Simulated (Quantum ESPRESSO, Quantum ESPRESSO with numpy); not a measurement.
## Li2O: |S| of electrons against n = N_ionised, fitted and tested on a withheld row

System: Li2O, 2 Li and 1 O in the cell, space group Fm-3m. Cell as run: a = 3.260, b = 3.260, c = 3.260 Å, angles 60.0, 60.0, 60.0°, 3 atoms. From the study “What limits the mobility in Li2O”.

Method: DFT PBE, scalar-relativistic, plane waves, PseudoDojo norm-conserving pseudopotentials, table sr-pbe-0.4.1-standard (Quantum ESPRESSO 7.5). Settings shared by all rows: cutoff 84 Ry, fixed occupations. The continuum model cannot tell whether a carrier traps itself on a few atoms, as holes do in many halides and oxides. Two models stand side by side: the polaron model dresses the carrier and counts polar modes alone, while the relaxation-time model keeps the bare mass and adds acoustic and impurity scattering, so their mobilities need not agree. Hellwarth's formula also reads low where kT is well under the phonon energy, by about 3kT/2ħω. These are closed-form models on parabolic, isotropic bands, good for trends.

Parabolic valleys; elastic rates added, polar scattering with in-scattering (Rode's ladder).

Computed values, one withheld:

```csv
n = N_ionised (cm⁻³),|S| of electrons (μV/K)
1.000e15,1065
1.000e16,868
1.000e17,675
1.000e18,486
1.000e19,?
1.000e20,103
```

Fit the rows given and predict the |S| of electrons at n = N_ionised = 1.000e19 cm⁻³.

**Law.** For a non-degenerate semiconductor the Seebeck coefficient moves by (k/e) ln 10 = 198 μV/K for each decade of carriers, a straight line in log10 n. Only rows with |S| over 200 μV/K (a picked bound, near the onset of degeneracy) and past any maximum of |S| are used. In symbols, S = c0 + c1 log10 n, with |S| of electrons in μV/K.

**Fit.** Least squares on 4 rows: the means are 16.5 for log10 n and 773.5 for the value; the sums about the means are Sxx = 5 and Sxy = -965. So c1 = Sxy/Sxx = -193 and c0 = 773.5 − c1 × 16.5 = 3958.

```csv
n = N_ionised (cm⁻³),log10 n,computed,fit,computed − fit
1.000e15,15,1065,1063.0,2.0
1.000e16,16,868,870.0,-2.0
1.000e17,17,675,677.0,-2.0
1.000e18,18,486,484.0,2.0
```

The slope is -193 μV/K a decade, 97 % of the non-degenerate 198.

**Prediction.** At n = N_ionised = 1.000e19 cm⁻³, log10 n = 19, so the law predicts 291.0 μV/K. The computed value is 288 μV/K, 3.0 below the prediction (1.0 % of it). The row lies beyond the fitted rows, so this is an extrapolation. The miss is 1.5 times the rms residual of the fit, 2.0.

Wall times in the study that this comes from, which may hold more runs than are used here (PBE, Li2O, 3 atoms, cutoff 84 Ry), on shared hosts:

| program | run | k-mesh | dense mesh | hardware | runs | wall time |
| --- | --- | --- | --- | --- | --- | --- |
| Quantum ESPRESSO's pw.x | SCF | 6×6×6 | – | 4 MPI ranks of Intel Xeon 6975P-C (Granite Rapids) | 1 | 1.7 s |
| Quantum ESPRESSO's pw.x | SCF | 8×8×8 | – | 4 MPI ranks of Intel Xeon 6975P-C (Granite Rapids) | 5 | 2.2 to 3.6 s each |
| Quantum ESPRESSO's pw.x | states at fixed density | 22×22×22 | 22×22×22 | 4 MPI ranks of Intel Xeon 6975P-C (Granite Rapids) | 1 | 9.4 s |
| Quantum ESPRESSO's pw.x | bands at fixed density | – | – | 4 MPI ranks of Intel Xeon 6975P-C (Granite Rapids) | 7 | 1.3 to 5.1 s each |
| Quantum ESPRESSO's pw.x | relaxation of atoms | 8×8×8 | – | 4 MPI ranks of Intel Xeon 6975P-C (Granite Rapids) | 2 | 4.3 to 8.5 s each |
| Quantum ESPRESSO's ph.x | phonons by linear response | 8×8×8 | – | 4 MPI ranks of Intel Xeon 6975P-C (Granite Rapids) | 1 | 23 s |
| Quantum ESPRESSO's dynmat.x | zone-centre modes, IR and Raman | 8×8×8 | – | 1 thread of Intel Xeon 6975P-C (Granite Rapids) | 2 | 0.55 to 0.56 s each |

Each time is that of one step. Some steps read the files of earlier runs, which need not all be listed here.

[Launcher and loader lines and one remark on files are left out of these logs.]

[Logs are printed without paths, hosts, clocks, repeated set-up lines and the standing remarks that a program may print on its own settings, such as how far it seeks lower states.]

[Hosts, paths, dates, database ids (printed as entryN), source tags and the programs' standing remarks are cut or masked in the printed files.]
